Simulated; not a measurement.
# N_i (7-fold void) in Be3N2 (P6_3/mmc): charge-transition levels and formation energies

Aim: at which Fermi levels does N_i (7-fold void) in Be3N2 (P6_3/mmc) change its charge? The model is a cell of 120 host atoms with 1 N put in.

Calculated with an electronic-structure code; place-levels on PBEsol runs: charge-transition levels and formation energies with image-charge correction and potential alignment at the atomic sites.

This is a report of a sequence of runs, with most program output left out.

### 1. Starting point

The cell holds 121 atoms: 72 Be and 49 N. Cell: a = 9.829 Å, b = 9.829 Å, c = 9.710 Å, α = 90.0°, β = 90.0°, γ = 120.0°. It derives from Be3N2 (space group P6_3/mmc). Nearest the centre at fractional (0.500, 0.667, 0.090): N121 at 0.00 Å, Be97 at 1.64 Å, Be91 at 1.64 Å, Be92 at 1.64 Å, Be33 at 1.64 Å, N51 at 1.86 Å, N110 at 1.86 Å, N109 at 1.86 Å.

The host's dielectric constants go in as inputs: (4.54, 4.54, 5.47) for the electrons alone, (11.71, 11.71, 32.82) with the ions, from a response run on this crystal (DFPT, PBEsol) at that run's own cell.

The cell's shortest repeat is 9.7 Å.

### 2. The runs of each charge state

Levels follow from differences of total energies between charge states, each relaxed by itself.

Each atom starts 0.05 Å or so off its site in a random direction: a symmetric start keeps its symmetry, and would miss off-centre moves and Jahn–Teller distortions. Forces are taken at one point at (¼, ¼, ¼). The cell holds 3 electrons more than the neutral one, with a uniform background that keeps it neutral on the whole.

The sampling was tested on the host first: at the k-points planned (1x1x1 shifted 0.25 0.25 0.25) its energy lies -0.001 eV an atom from the dense-mesh value, under the bound of 0.02 eV set for this test; that bounds the host's error, not the defect's.

One state's input; the others differ in charge, spin, start and seed, and in occupations where the table says so.

File qm3.relax/input.yaml:

```yaml
crystal:
  lattice:
    - [8.51188336, 4.91433815, 0.0]
    - [-8.51188336, 4.91433815, 0.0]
    - [0.0, 0.0, 9.71005664]
  atoms:
    - { symbol: Be, position: [0.0, 0.33333333, 0.07824696] }
    - { symbol: Be, position: [0.16666667, 0.16666667, 0.07824696] }
    - { symbol: Be, position: [0.33333333, 0.0, 0.07824696] }
    - { symbol: Be, position: [0.0, 0.16666667, 0.57824696] }
    - { symbol: Be, position: [0.16666667, 0.0, 0.57824696] }
    - { symbol: Be, position: [0.33333333, 0.33333333, 0.57824696] }
    - { symbol: Be, position: [0.0, 0.16666667, 0.92175304] }
    - { symbol: Be, position: [0.16666667, 0.0, 0.92175304] }
    - { symbol: Be, position: [0.33333333, 0.33333333, 0.92175304] }
    - { symbol: Be, position: [0.0, 0.33333333, 0.42175304] }
    - { symbol: Be, position: [0.16666667, 0.16666667, 0.42175304] }
    - { symbol: Be, position: [0.33333333, 0.0, 0.42175304] }
    - { symbol: Be, position: [0.0, 0.0, 0.25] }
    - { symbol: Be, position: [0.16666667, 0.33333333, 0.25] }
    - { symbol: Be, position: [0.33333333, 0.16666667, 0.25] }
    - { symbol: Be, position: [0.0, 0.0, 0.75] }
    - { symbol: Be, position: [0.16666667, 0.33333333, 0.75] }
    - { symbol: Be, position: [0.33333333, 0.16666667, 0.75] }
    - { symbol: "N", position: [0.0, 0.0, 0.0] }
    - { symbol: "N", position: [0.16666667, 0.33333333, 0.0] }
    - { symbol: "N", position: [0.33333333, 0.16666667, 0.0] }
    - { symbol: "N", position: [0.0, 0.0, 0.5] }
    - { symbol: "N", position: [0.16666667, 0.33333333, 0.5] }
    - { symbol: "N", position: [0.33333333, 0.16666667, 0.5] }
    - { symbol: "N", position: [0.0, 0.33333333, 0.25] }
    - { symbol: "N", position: [0.16666667, 0.16666667, 0.25] }
    - { symbol: "N", position: [0.33333333, 0.0, 0.25] }
    - { symbol: "N", position: [0.0, 0.16666667, 0.75] }
    - { symbol: "N", position: [0.16666667, 0.0, 0.75] }
    - { symbol: "N", position: [0.33333333, 0.33333333, 0.75] }
    - { symbol: Be, position: [0.0, 0.83333333, 0.07824696] }
    - { symbol: Be, position: [0.16666667, 0.66666667, 0.07824696] }
    - { symbol: Be, position: [0.33333333, 0.5, 0.07824696] }
    - { symbol: Be, position: [0.0, 0.66666667, 0.57824696] }
    - { symbol: Be, position: [0.16666667, 0.5, 0.57824696] }
    - { symbol: Be, position: [0.33333333, 0.83333333, 0.57824696] }
    - { symbol: Be, position: [0.0, 0.66666667, 0.92175304] }
    - { symbol: Be, position: [0.16666667, 0.5, 0.92175304] }
    - { symbol: Be, position: [0.33333333, 0.83333333, 0.92175304] }
    - { symbol: Be, position: [0.0, 0.83333333, 0.42175304] }
    - { symbol: Be, position: [0.16666667, 0.66666667, 0.42175304] }
    - { symbol: Be, position: [0.33333333, 0.5, 0.42175304] }
    - { symbol: Be, position: [0.0, 0.5, 0.25] }
    - { symbol: Be, position: [0.16666667, 0.83333333, 0.25] }
    - { symbol: Be, position: [0.33333333, 0.66666667, 0.25] }
    - { symbol: Be, position: [0.0, 0.5, 0.75] }
    - { symbol: Be, position: [0.16666667, 0.83333333, 0.75] }
    - { symbol: Be, position: [0.33333333, 0.66666667, 0.75] }
    - { symbol: "N", position: [0.0, 0.5, 0.0] }
    - { symbol: "N", position: [0.16666667, 0.83333333, 0.0] }
    - { symbol: "N", position: [0.33333333, 0.66666667, 0.0] }
    - { symbol: "N", position: [0.0, 0.5, 0.5] }
    - { symbol: "N", position: [0.16666667, 0.83333333, 0.5] }
    - { symbol: "N", position: [0.33333333, 0.66666667, 0.5] }
    - { symbol: "N", position: [0.0, 0.83333333, 0.25] }
    - { symbol: "N", position: [0.16666667, 0.66666667, 0.25] }
    - { symbol: "N", position: [0.33333333, 0.5, 0.25] }
    - { symbol: "N", position: [0.0, 0.66666667, 0.75] }
    - { symbol: "N", position: [0.16666667, 0.5, 0.75] }
    - { symbol: "N", position: [0.33333333, 0.83333333, 0.75] }
    - { symbol: Be, position: [0.5, 0.33333333, 0.07824696] }
    - { symbol: Be, position: [0.66666667, 0.16666667, 0.07824696] }
    - { symbol: Be, position: [0.83333333, 0.0, 0.07824696] }
    - { symbol: Be, position: [0.5, 0.16666667, 0.57824696] }
    - { symbol: Be, position: [0.66666667, 0.0, 0.57824696] }
    - { symbol: Be, position: [0.83333333, 0.33333333, 0.57824696] }
    - { symbol: Be, position: [0.5, 0.16666667, 0.92175304] }
    - { symbol: Be, position: [0.66666667, 0.0, 0.92175304] }
    - { symbol: Be, position: [0.83333333, 0.33333333, 0.92175304] }
    - { symbol: Be, position: [0.5, 0.33333333, 0.42175304] }
    - { symbol: Be, position: [0.66666667, 0.16666667, 0.42175304] }
    - { symbol: Be, position: [0.83333333, 0.0, 0.42175304] }
    - { symbol: Be, position: [0.5, 0.0, 0.25] }
    - { symbol: Be, position: [0.66666667, 0.33333333, 0.25] }
    - { symbol: Be, position: [0.83333333, 0.16666667, 0.25] }
    - { symbol: Be, position: [0.5, 0.0, 0.75] }
    - { symbol: Be, position: [0.66666667, 0.33333333, 0.75] }
    - { symbol: Be, position: [0.83333333, 0.16666667, 0.75] }
    - { symbol: "N", position: [0.5, 0.0, 0.0] }
    - { symbol: "N", position: [0.66666667, 0.33333333, 0.0] }
    - { symbol: "N", position: [0.83333333, 0.16666667, 0.0] }
    - { symbol: "N", position: [0.5, 0.0, 0.5] }
    - { symbol: "N", position: [0.66666667, 0.33333333, 0.5] }
    - { symbol: "N", position: [0.83333333, 0.16666667, 0.5] }
    - { symbol: "N", position: [0.5, 0.33333333, 0.25] }
    - { symbol: "N", position: [0.66666667, 0.16666667, 0.25] }
    - { symbol: "N", position: [0.83333333, 0.0, 0.25] }
    - { symbol: "N", position: [0.5, 0.16666667, 0.75] }
    - { symbol: "N", position: [0.66666667, 0.0, 0.75] }
    - { symbol: "N", position: [0.83333333, 0.33333333, 0.75] }
    - { symbol: Be, position: [0.5, 0.83333333, 0.07824696] }
    - { symbol: Be, position: [0.66666667, 0.66666667, 0.07824696] }
    - { symbol: Be, position: [0.83333333, 0.5, 0.07824696] }
    - { symbol: Be, position: [0.5, 0.66666667, 0.57824696] }
    - { symbol: Be, position: [0.66666667, 0.5, 0.57824696] }
    - { symbol: Be, position: [0.83333333, 0.83333333, 0.57824696] }
    - { symbol: Be, position: [0.5, 0.66666667, 0.92175304] }
    - { symbol: Be, position: [0.66666667, 0.5, 0.92175304] }
    - { symbol: Be, position: [0.83333333, 0.83333333, 0.92175304] }
    - { symbol: Be, position: [0.5, 0.83333333, 0.42175304] }
    - { symbol: Be, position: [0.66666667, 0.66666667, 0.42175304] }
    - { symbol: Be, position: [0.83333333, 0.5, 0.42175304] }
    - { symbol: Be, position: [0.5, 0.5, 0.25] }
    - { symbol: Be, position: [0.66666667, 0.83333333, 0.25] }
    - { symbol: Be, position: [0.83333333, 0.66666667, 0.25] }
    - { symbol: Be, position: [0.5, 0.5, 0.75] }
    - { symbol: Be, position: [0.66666667, 0.83333333, 0.75] }
    - { symbol: Be, position: [0.83333333, 0.66666667, 0.75] }
    - { symbol: "N", position: [0.5, 0.5, 0.0] }
    - { symbol: "N", position: [0.66666667, 0.83333333, 0.0] }
    - { symbol: "N", position: [0.83333333, 0.66666667, 0.0] }
    - { symbol: "N", position: [0.5, 0.5, 0.5] }
    - { symbol: "N", position: [0.66666667, 0.83333333, 0.5] }
    - { symbol: "N", position: [0.83333333, 0.66666667, 0.5] }
    - { symbol: "N", position: [0.5, 0.83333333, 0.25] }
    - { symbol: "N", position: [0.66666667, 0.66666667, 0.25] }
    - { symbol: "N", position: [0.83333333, 0.5, 0.25] }
    - { symbol: "N", position: [0.5, 0.66666667, 0.75] }
    - { symbol: "N", position: [0.66666667, 0.5, 0.75] }
    - { symbol: "N", position: [0.83333333, 0.83333333, 0.75] }
    - { symbol: "N", position: [0.5, 0.666667, 0.09025] }
  host:
    repeats: [2, 2, 1]
    atoms:
      - { symbol: Be, position: [0.0, 0.66666667, 0.07824696] }
      - { symbol: Be, position: [0.33333333, 0.33333333, 0.07824696] }
      # ... 28 more atoms of the perfect host
total_charge: -3
basis:
  ecutwfc: 420
  xc_grid: 2
hamiltonian:
  xc: pbesol
kpoints:
  mp_grid: { grid: [1, 1, 1], shift: [0.25, 0.25, 0.25] }
scf:
  occupations: { method: fixed }
  max_iter: 60
output:
  forces: true
  charged_corrections:
    epsilon: [4.54, 4.54, 5.47]
    static_epsilon: [11.71, 11.71, 32.82]
    defect_position: [0.5, 0.666667, 0.09025]
relax:
  f_tol: 0.02
  max_steps: 80
  random_displacement: { amplitude: 0.05, seed: 103 }
checkpoint:
  write: "../qm3.relax.run"
  compress: false
  write_wavefunctions: true
  write_every: 100000
```

Run with:

```bash
$ dft run input.yaml --threads 4 --pin off --max-ram 7536MiB --backend cpu --events-out ev --progress --plain --runs-dir out
```

The relaxed structure is kept and the sampling changed to a 2×2×2 shifted mesh.

The run of this state that the levels use, under PBEsol:

File qm3.point/input.yaml:

```yaml
crystal:
  checkpoint: "../qm3.relax.run"
  host: checkpoint
total_charge: -3
basis:
  ecutwfc: 420
  xc_grid: 2
hamiltonian:
  xc: pbesol
kpoints:
  mp_grid: { grid: [2, 2, 2], shift: [0.5, 0.5, 0.5] }
scf:
  occupations: { method: fermi_dirac, width: 0.01 }
  max_iter: 60
output:
  forces: true
  eigenvalues: true
  charged_corrections:
    epsilon: [4.54, 4.54, 5.47]
    static_epsilon: [11.71, 11.71, 32.82]
    defect_position: [0.5, 0.666667, 0.09025]
  eigenstates: { localisation: true }
  populations: true
checkpoint:
  read: "../qm3.relax.run"
  write: "../qm3.point.run"
  compress: false
  write_wavefunctions: false
  write_every: 100000
```

Relaxations under PBEsol at one point at (¼, ¼, ¼); times on 4 threads of Arm Neoverse V2, shared host:

```tsv
charge	moment (μB)	occupations	outcome	steps	largest displacement against the far atoms (Å)	time
−3	0	fixed	converged	11	0.96	2.1 min
−3	2	fixed	converged	14	0.78	5 min
−2	1	fixed	converged	17	0.77	6.2 min
−1	0	fixed	not converged	-	-	34 s
−1	0	fermi-dirac	converged	11	1.15	2.1 min
−1	2	fixed	converged	16	0.66	5.9 min
0	1	fixed	converged	13	1.19	5.6 min
+1	0	fixed	converged	19	1.24	3.3 min
+1	2	fixed	converged	11	1.22	3.9 min
```

Single points under PBEsol at a 2×2×2 shifted mesh; times on 4 threads of Arm Neoverse V2, shared host:

```tsv
charge	moment (μB)	occupations	outcome	time
−3	0	fermi-dirac	converged	93 s
−3	2	fermi-dirac	converged	3.3 min
−2	1	fermi-dirac	converged	3.4 min
−1	0	fermi-dirac	converged	97 s
−1	2	fermi-dirac	converged	3.7 min
0	1	fermi-dirac	converged	3.3 min
+1	0	fermi-dirac	converged	93 s
+1	2	fermi-dirac	converged	3.6 min
```

Distances (Å) from N121 to the nearest atoms after relaxation with PBEsol:

```tsv
charge	moment (μB)	1.	2.	3.	4.	5.	6.
−3	0	Be 1.55	Be 1.56	Be 1.56	Be 1.61	Be 1.64	N 2.23
−3	2	Be 1.58	Be 1.59	Be 1.63	Be 1.63	Be 1.74	N 1.95
−2	1	Be 1.58	Be 1.59	Be 1.63	Be 1.64	Be 1.74	N 1.95
−1	0	N 1.43	Be 1.62	Be 1.62	Be 1.65	Be 1.74	Be 2.37
−1	2	Be 1.61	Be 1.62	Be 1.71	Be 1.72	Be 1.74	N 1.98
0	1	N 1.35	Be 1.64	Be 1.64	Be 1.75	Be 1.91	Be 2.41
+1	0	N 1.28	Be 1.65	Be 1.65	Be 1.93	Be 2.13	Be 2.46
+1	2	N 1.28	Be 1.72	Be 1.72	Be 1.76	Be 2.03	Be 2.46
```

### 3. place-levels, PBEsol

A charged cell interacts with its images and the background, and its potential has another zero than the host's. place-levels removes the first by a point-charge model, screened by the static dielectric constant since the ions have relaxed around the charge, and the second by comparing potentials at atoms far from the defect.

The host is a run of the defect-free crystal in the same cutoffs, grids and k-points, so that basis and sampling errors cancel in part in the differences. Its band edges come from a run of the primitive cell that searches the zone for them. The host is run in a cell of 30 atoms on a matching mesh. Chemical potentials are energies per atom of N (N2 molecule), run with the same functional and cutoff.

File levels.point.yaml:

```yaml
host:
  run: host.point.run
  levels_from: { run: edges.point.run }
states: [qm3.point.run, qm3_M2.point.run, qm2_M1.point.run, qm1.point.run, qm1_M2.point.run, q0_M1.point.run, qp1.point.run, qp1_M2.point.run]
geometry_from:
  qm3.point.run: qm3.relax.run
  qm3_M2.point.run: qm3_M2.relax.run
  qm2_M1.point.run: qm2_M1.relax.run
  qm1.point.run: qm1.relax_smeared.run
  qm1_M2.point.run: qm1_M2.relax.run
  q0_M1.point.run: q0_M1.relax.run
  qp1.point.run: qp1.relax.run
  qp1_M2.point.run: qp1_M2.relax.run
  host.point.run: host.relax.run
chemical_potentials:
  "N":
    energy: -378.471758
    dataset: "<sha256 of the dataset>"
epsilon: [4.54, 4.54, 5.47]
static_epsilon: [11.71, 11.71, 32.82]
vertical:
  - { from: qm3.point.run, to: qm3.point_neutral.run }
  - { from: qm3_M2.point.run, to: qm3_M2.point_neutral.run }
  - { from: qm2_M1.point.run, to: qm2_M1.point_neutral.run }
  - { from: qm1.point.run, to: qm1.point_neutral.run }
  - { from: qm1_M2.point.run, to: qm1_M2.point_neutral.run }
  - { from: qp1.point.run, to: qp1.point_neutral.run }
  - { from: qp1_M2.point.run, to: qp1_M2.point_neutral.run }
```

Run with:

```bash
$ dft place-levels levels.point.yaml -- --threads 4 --pin off --max-ram 7536MiB
```

Elapsed: 1.3 s, on 4 threads of Arm Neoverse V2, shared host.

Under PBEsol the gap is 3.25 eV, (+1/0) 0.37, (0/−1) 0.82, (−1/−2) 5.27 (outside the gap), (−2/−3) 2.32 eV.

[end of part 1 of 2]

[Logs are printed without paths, hosts, clocks, repeated set-up lines and the standing remarks that a program may print on its own settings, such as how far it seeks lower states.]

[Hosts, paths, dates, database ids (printed as entryN), source tags and the programs' standing remarks are cut or masked in the printed files.]

[Where a table of states has a column of steps, it counts the stored structures, which are thinned; the runs took as many ionic steps or more.]

[A defect's name tells the site on which it was built; relaxed atoms can leave that site.]

[For some hosts the program warned that the k-mesh of the response run may be too coarse for force constants and the static dielectric constant; such warnings are not shown here.]
